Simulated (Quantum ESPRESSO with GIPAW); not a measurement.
# 11B: structure against shift in 8 solids

All values are calculated: GIPAW with PBEsol, plane-wave PAW files from pslibrary 1.0.0 recipes, without spin-orbit coupling (Quantum ESPRESSO with GIPAW, a patched development version). Shifts follow from reference lines fitted to measured solids with this functional and these files. 11B: δ = (95.8 − σ), zero at BF3.Et2O, fitted to 4 measured values, from BN, Ca(BH4)2 and LiBH4, with a scatter of 2.2 ppm r.m.s., with σ taken with the shape term of a sphere. Kinds of site that fitted badly were split off after the misses were seen, so the scatter is that of the points kept. Spans are on the shift scale, from tensors without the shape term.

Some cells are computed entries of the Materials Project and may be hypothetical forms.

One B site from each crystal (a cation's neighbours lie within 1.2 to 1.3 times its shortest bond, with room for larger anions, an anion's are the cations that count it, and covalent partners count by their radii):

```
 crystal  space group  surroundings  neighbours  mean bond (Å)  δ_iso (ppm)  span (ppm)
      BN          R3m           BN3           3          1.445         28.1        37.4
BaZnBO3F          P-6           BO3           3          1.385         22.0         1.5
    B5H9         I4mm         BH3B3           6          1.526        -16.9        35.6
Ca(BH4)2       P4_2/m           BH4           4          1.232        -30.5        10.8
   LiBH4         Pnma           BH4           4          1.231        -45.0         6.0
  CsB3H8         Cmcm         BH3B2           5          1.455        -50.8        22.2
```

Ranges by kind of site: H4: -45.0 to -30.5 ppm (2 sites).

Q: What do these two sites give?

```
 crystal  space group  surroundings  neighbours  mean bond (Å)
LiYB4H16        P-42m           BH4           4          1.235
    KBH4     P4_2/nmc           BH4           4          1.234
```

Calculated:

```csv
crystal,space group,surroundings,neighbours,mean bond (Å),δ_iso (ppm),span (ppm)
LiYB4H16,P-42m,BH4,4,1.235,-27.2,37.8
KBH4,P4_2/nmc,BH4,4,1.234,-39.5,0.3
```

LiYB4H16 (P-42m) lies 3.3 ppm outside the range of the 2 listed sites of the same kind. KBH4 (P4_2/nmc) lies inside the range of the 2 listed sites of the same kind.

Wall times in the study that this comes from, which may hold more runs than are used here (PBEsol), on shared hosts:

| program | run | formula | atoms | k-mesh | cutoff | hardware | runs | wall time |
| --- | --- | --- | --- | --- | --- | --- | --- | --- |
| Quantum ESPRESSO's pw.x | SCF | B5H9 | 14 | 4×4×4 | 55 Ry | 4 MPI ranks of Intel Xeon Platinum 8175M at 2.50GHz (Skylake/Cascade Lake) | 1 | 35 s |
| Quantum ESPRESSO's gipaw.x | NMR shieldings | B5H9 | 14 | 4×4×4 | 55 Ry | 4 MPI ranks of Intel Xeon Platinum 8175M at 2.50GHz (Skylake/Cascade Lake) | 1 | 3 min |
| Quantum ESPRESSO's pw.x | SCF | CaB2H8; BaZnBO3F; BAs | 4 to 22 | 3×3×4 to 12×12×6 | 55 Ry | 4 MPI ranks of Arm Neoverse V1 | 3 | 21 to 58 s each |
| Quantum ESPRESSO's gipaw.x | NMR shieldings | various | 4 to 22 | 3×3×2 to 12×12×6 | 55 Ry to 75 Ry | 4 MPI ranks of Arm Neoverse V1 | 5 | 2.2 to 8.5 min each |
| Quantum ESPRESSO's pw.x | SCF | BN; CsB3H8; LiBH4 | 2 to 24 | 3×3×2 to 9×9×9 | 55 Ry | 4 MPI ranks of Arm Neoverse V2 | 3 | 6 to 29 s each |
| Quantum ESPRESSO's gipaw.x | NMR shieldings | BN; CsB3H8; LiBH4 | 2 to 24 | 3×3×2 to 9×9×9 | 55 Ry | 4 MPI ranks of Arm Neoverse V2 | 3 | 47 s to 5.7 min each |
| Quantum ESPRESSO's pw.x | SCF | LiYB4H16 | 22 | 3×3×3 | 55 Ry | 4 MPI ranks of AMD EPYC 9R45 (Zen 5) | 1 | 15 s |
| Quantum ESPRESSO's gipaw.x | NMR shieldings | LiYB4H16 | 22 | 3×3×3 | 55 Ry | 4 MPI ranks of AMD EPYC 9R45 (Zen 5) | 1 | 91 s |
| Quantum ESPRESSO | SCF | NaBF4; KBH4 | 12 | 3×3×2 to 5×5×3 | 55 Ry to 75 Ry | 4 MPI ranks of Arm Neoverse V1 | 2 | 18 to 34 s each |

Each time is that of one step. Some steps read the files of earlier runs, which need not all be listed here.

[Logs are printed without paths, hosts, clocks, repeated set-up lines and the standing remarks that a program may print on its own settings, such as how far it seeks lower states.]

[Hosts, paths, dates, database ids (printed as entryN), source tags and the programs' standing remarks are cut or masked in the printed files.]

[This study's Quantum ESPRESSO runs used a patched development version (8.0dev).]
